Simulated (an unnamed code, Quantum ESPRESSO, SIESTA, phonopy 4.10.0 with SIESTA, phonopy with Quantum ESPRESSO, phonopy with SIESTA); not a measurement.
# Li3ClO (Pm-3m): converging finite-displacement phonons, part 3 of 3

Wanted: convergence of finite-displacement phonons of Li3ClO (Pm-3m).

Quantum ESPRESSO 7.5; DFT LDA, scalar-relativistic, plane waves, JTH PAW pseudopotentials (first level; the others are named where they enter).

So far, highest optical zone-centre mode (no LO-TO term) (cm⁻¹): step 5 (from forces to phonons, Quantum ESPRESSO LDA (own cell)) 604; step 7 (from forces to phonons, k mesh 8×8×8) 602; step 10 (force constants by phonopy, k mesh 2×2×2) 594; step 13 (from forces to phonons, k mesh 3×3×3) 605; step 16 (from forces to phonons, k mesh 4×4×4) 602.

**17. Side by side: Quantum ESPRESSO LDA JTH PAW 50 (own cell) and SIESTA LDA TZP, k 4x4x4**

Worked out from the results:

```
root-mean-square difference : 5.12 cm⁻¹
largest difference          : 7.72 cm⁻¹
```

Optical modes, paired by symmetry label. Frequencies side by side, by row:

```
q (reciprocal lattice)  mode  Quantum ESPRESSO LDA JTH PAW 50 (own cell) (cm⁻¹)  SIESTA LDA TZP, k 4x4x4 (cm⁻¹)
                 0 0 0     4                                              157.6                           159.8
                 0 0 0     5                                              157.6                           159.8
                 0 0 0     6                                              157.6                           159.8
                 0 0 0     7                                              221.7                           227.7
                 0 0 0     8                                              221.7                           227.7
                 0 0 0     9                                              221.7                           227.7
                 0 0 0    10                                              374.4                           382.1
                 0 0 0    11                                              374.4                           382.1
                 0 0 0    12                                              374.4                           382.1
                 0 0 0    13                                              603.9                           601.8
                 0 0 0    14                                              603.9                           601.8
                 0 0 0    15                                              603.9                           601.8
```

The largest difference on the solved modes is 7.7 cm⁻¹, 1.3 % of the first level's highest frequency, on a mode that goes from 374 to 382 cm⁻¹.

**18. Forces on displaced atoms, k mesh 6×6×6**

Contents of forces.py:

```python
import os
import numpy as np
from ase.io import read, write
from ase.units import Rydberg
from ase.calculators.siesta import Siesta
from ase.calculators.siesta.parameters import Species
from glob import glob

def calculator(label):
    return Siesta(label='siesta', directory=label, command='mpirun -n 2 siesta < PREFIX.fdf > PREFIX.out', xc='PW92', basis_set='TZP',
                  energy_shift=0.01 * Rydberg, mesh_cutoff=800 * Rydberg, spin='non-polarized', pseudo_path=os.path.abspath('pseudo'), symlink_pseudos=True,
                  species=[Species(symbol=e, basis_set='TZP', pseudopotential=e + '.psml') for e in ['Li', 'Cl', 'O']],
                  fdf_arguments={'kgrid.MonkhorstPack': ['6 0 0 0.0', '0 6 0 0.0', '0 0 6 0.0'], 'SCF.DM.Tolerance': 1e-6, 'MaxSCFIterations': 200, 'SCF.MustConverge': True,
                                 'ElectronicTemperature': '0.01 eV', 'SCF.Mixer.Weight': 0.2, 'SCF.Mixer.History': 8, 'Diag.ParallelOverK': True, 'PAO.Polarization.NonPerturbative': True,
                                 'Grid.CellSampling': ['0.5 0.5 0.0', '0.5 0.0 0.5', '0.0 0.5 0.5']})

forces = []
for name in sorted(glob('POSCAR-*')):
    atoms = read(name, format='vasp')
    atoms.calc = calculator(name.replace('POSCAR', 'disp'))
    forces.append(atoms.get_forces())
    print(name, 'energy', round(atoms.get_potential_energy(), 6), 'eV  largest force', round(float(abs(forces[-1]).max()), 5), 'eV/A', flush=True)
np.save('forces.npy', np.array(forces))
```

Contents of POSCAR:

```
Li Cl O 
 1.0000000000000000
     3.7802535999999978    0.0000000000000000    0.0000000000000000
     0.0000000000000000    3.7802535999999978    0.0000000000000000
     0.0000000000000000    0.0000000000000000    3.7802535999999978
 Li  Cl  O  
   3   1   1
Direct
  0.0000000000000000  0.4999999999999999  0.4999999999999999
  0.4999999999999999  0.0000000000000000  0.4999999999999999
  0.4999999999999999  0.4999999999999999  0.0000000000000000
  0.0000000000000000  0.0000000000000000  0.0000000000000000
  0.4999999999999999  0.4999999999999999  0.4999999999999999
```

Contents of displace.py:

```python
import phonopy
from phonopy.interface.calculator import read_crystal_structure, write_supercells_with_displacements

cell, info = read_crystal_structure('POSCAR', interface_mode='vasp')
ph = phonopy.Phonopy(cell, supercell_matrix=[1, 1, 1], primitive_matrix='P')
ph.generate_displacements(distance=0.02)
write_supercells_with_displacements('vasp', ph.supercell, ph.supercells_with_displacements)
ph.save('phonopy_disp.yaml')
print(len(ph.supercells_with_displacements), 'displaced supercells of', len(ph.supercell), 'atoms')
```

The run is started by

```
$ python displace.py
$ python forces.py
```

Log:

```text
POSCAR-001 energy -1482.887796 eV  largest force 0.10412 eV/A
POSCAR-002 energy -1482.888248 eV  largest force 0.04758 eV/A
POSCAR-003 energy -1482.886934 eV  largest force 0.17699 eV/A
```

The largest force components lie between 0.048 and 0.18 eV/Å.

**19. From forces to phonons, k mesh 6×6×6**

Contents of phonons.py:

```python
import numpy as np
import phonopy

ph = phonopy.load('phonopy_disp.yaml', produce_fc=False, is_nac=False)
f = np.load('forces.npy')
ph.forces = f - f.mean(axis=1, keepdims=True)
ph.produce_force_constants()
ph.symmetrize_force_constants()
ph.run_qpoints([[0, 0, 0]])
print('THz', np.round(ph.qpoints.frequencies[0], 3))
ph.set_irreps([0, 0, 0], degeneracy_tolerance=0.05)
ph.show_irreps()
```

The run is started by

```
$ python phonons.py
```

Log:

```text
THz [-0.     0.     0.     4.804  4.804  4.804  6.896  6.896  6.896 11.499
 11.499 11.499 18.052 18.052 18.052]

-------------------------------
  Irreducible representations
-------------------------------
q-point: [0. 0. 0.]
Point group: m-3m
Point group at q-point: m-3m

Original rotation matrices:

     1         2         3         4         5         6
 --------  --------  --------  --------  --------  --------
  1  0  0  -1  0  0   0 -1  0   0  1  0  -1  0  0   1  0  0
  0  1  0   0 -1  0   1  0  0  -1  0  0   0 -1  0   0  1  0
  0  0  1   0  0 -1   0  0  1   0  0 -1   0  0  1   0  0 -1

     7         8         9        10        11        12
 --------  --------  --------  --------  --------  --------
[...]
13        14        15        16        17        18
 --------  --------  --------  --------  --------  --------
[...]
37        38        39        40        41        42
[...]
43        44        45        46        47        48
[...]
Transformation matrix:

 1.000  0.000  0.000
 0.000  1.000  0.000
[...]
C2        sgd       C3        S6        C4        S4
[...]
C3        S6        C2        sgd       C3        S6
[...]
C4        S4        C3        S6        C4        S4
[...]
C3        S6        C2        sgd       C3        S6
 --------  --------  --------  --------  --------  --------
[...]
C2        sgd       C3        S6        C4        S4
 --------  --------  --------  --------  --------  --------
[...]
0  0 -1   0  0  1   0  0 -1   0  0  1   0  0 -1   0  0  1
  0 -1  0   0  1  0  -1  0  0   1  0  0   0  1  0   0 -1  0

Character table:

  1 (  -0.000): T1u
    ( 3,   0.0) ( 3, 180.0) ( 1,   0.0) ( 1, 180.0) ( 1, 180.0) ( 1,   0.0)
    ( 1,   0.0) ( 1, 180.0) ( 1, 180.0) ( 1,   0.0) ( 1, 180.0) ( 1,   0.0)
    ( 1, 180.0) ( 1,   0.0) ( 1, 180.0) ( 1,   0.0) ( 0,   0.0) ( 0,   0.0)
[...]
4 (   4.804): T1u
[...]
7 (   6.896): T2u
[...]
10 (  11.499): T1u
[...]
13 (  18.052): T1u
[...]
( 0,   0.0) ( 0,   0.0) ( 1, 180.0) ( 1,   0.0) ( 0,   0.0) ( 0,   0.0)
    ( 1, 180.0) ( 1,   0.0) ( 0,   0.0) ( 0,   0.0) ( 1,   0.0) ( 1, 180.0)
```

The highest optical mode goes from 603.9 cm⁻¹ in the first run to 602.2 cm⁻¹ in the same cell.

**20. Side by side: Quantum ESPRESSO LDA JTH PAW 50 (own cell) and SIESTA LDA TZP, k 6x6x6**

Worked out from the results:

```
root-mean-square difference : 6.37 cm⁻¹
largest difference          : 9.14 cm⁻¹
```

Optical modes, paired by symmetry label. Frequencies side by side, by row:

```
q (reciprocal lattice)  mode  Quantum ESPRESSO LDA JTH PAW 50 (own cell) (cm⁻¹)  SIESTA LDA TZP, k 6x6x6 (cm⁻¹)
                 0 0 0     4                                              157.6                           160.2
                 0 0 0     5                                              157.6                           160.2
                 0 0 0     6                                              157.6                           160.2
                 0 0 0     7                                              221.7                             230
                 0 0 0     8                                              221.7                             230
                 0 0 0     9                                              221.7                             230
                 0 0 0    10                                              374.4                           383.6
                 0 0 0    11                                              374.4                           383.6
                 0 0 0    12                                              374.4                           383.6
                 0 0 0    13                                              603.9                           602.2
                 0 0 0    14                                              603.9                           602.2
                 0 0 0    15                                              603.9                           602.2
```

The largest difference on the solved modes is 9.1 cm⁻¹, 1.5 % of the first level's highest frequency, on a mode that goes from 374 to 384 cm⁻¹.

**21. The ladder**

Results are set side by side.

Optical modes at the zone centre, no LO-TO term. Levels:

```
                                     level  volume (Å³/atom)  highest (cm⁻¹)  median (cm⁻¹)  lowest optical (cm⁻¹)  imaginary modes
Quantum ESPRESSO LDA JTH PAW 50 (own cell)              10.8           603.9          298.1                  157.6                0
                   SIESTA LDA TZP, k 8x8x8              10.8           602.2          306.7                  160.2                0
                   SIESTA LDA TZP, k 2x2x2              10.8           594.2          281.1                    128                0
                   SIESTA LDA TZP, k 3x3x3              10.8           605.2          312.5                  159.2                0
                   SIESTA LDA TZP, k 4x4x4              10.8           601.8          304.9                  159.8                0
                   SIESTA LDA TZP, k 6x6x6              10.8           602.2          306.8                  160.2                0
```

The highest mode spans 594.2 to 605.2 cm⁻¹ over the rows.

**22. Summary of results**

```
space group after relaxation                                                : Pm-3m
highest and lowest optical mode, Quantum ESPRESSO LDA JTH PAW 50 (own cell) : 604 and 158 cm⁻¹
highest and lowest optical mode, SIESTA LDA TZP, k 8x8x8                    : 602 and 160 cm⁻¹
highest and lowest optical mode, SIESTA LDA TZP, k 2x2x2                    : 594 and 128 cm⁻¹
highest and lowest optical mode, SIESTA LDA TZP, k 3x3x3                    : 605 and 159 cm⁻¹
highest and lowest optical mode, SIESTA LDA TZP, k 4x4x4                    : 602 and 160 cm⁻¹
highest and lowest optical mode, SIESTA LDA TZP, k 6x6x6                    : 602 and 160 cm⁻¹
highest optical zone-centre mode (no LO-TO term) (first level)              : 603.9 cm⁻¹
```

What this shows: Beside k 8x8x8, k 4x4x4 and k 6x6x6 hold all modes within the tolerance of 6 cm⁻¹, while k 2x2x2 moves one by 33.1 cm⁻¹. Against the plane-wave reference k 8x8x8 misses by 1.0 % of its highest frequency (root mean square), an offset that the series doesn't resolve (program, basis, potentials). With Quantum ESPRESSO LDA the optical modes of Li3ClO at the zone centre run from 158 to 604 cm⁻¹, so it is stable at Γ. Without the LO-TO term the highest polar mode is the transverse one. No row of the table has an imaginary mode at the zone centre; other wavevectors were not solved. All members share one cell. These are harmonic frequencies at zero temperature: anharmonic shifts and linewidths and thermal expansion are left out. The unnamed code's run uses PAW files made for PBE under another functional. The structure comes from a database and need not be the phase that is stable at ambient conditions.

[Host names and launcher messages were left out of these logs when they were recorded.]

[Logs are printed without paths, hosts, clocks, repeated set-up lines and the standing remarks that a program may print on its own settings, such as how far it seeks lower states.]

[Hosts, paths, dates, database ids (printed as entryN), source tags and the programs' standing remarks are cut or masked in the printed files.]
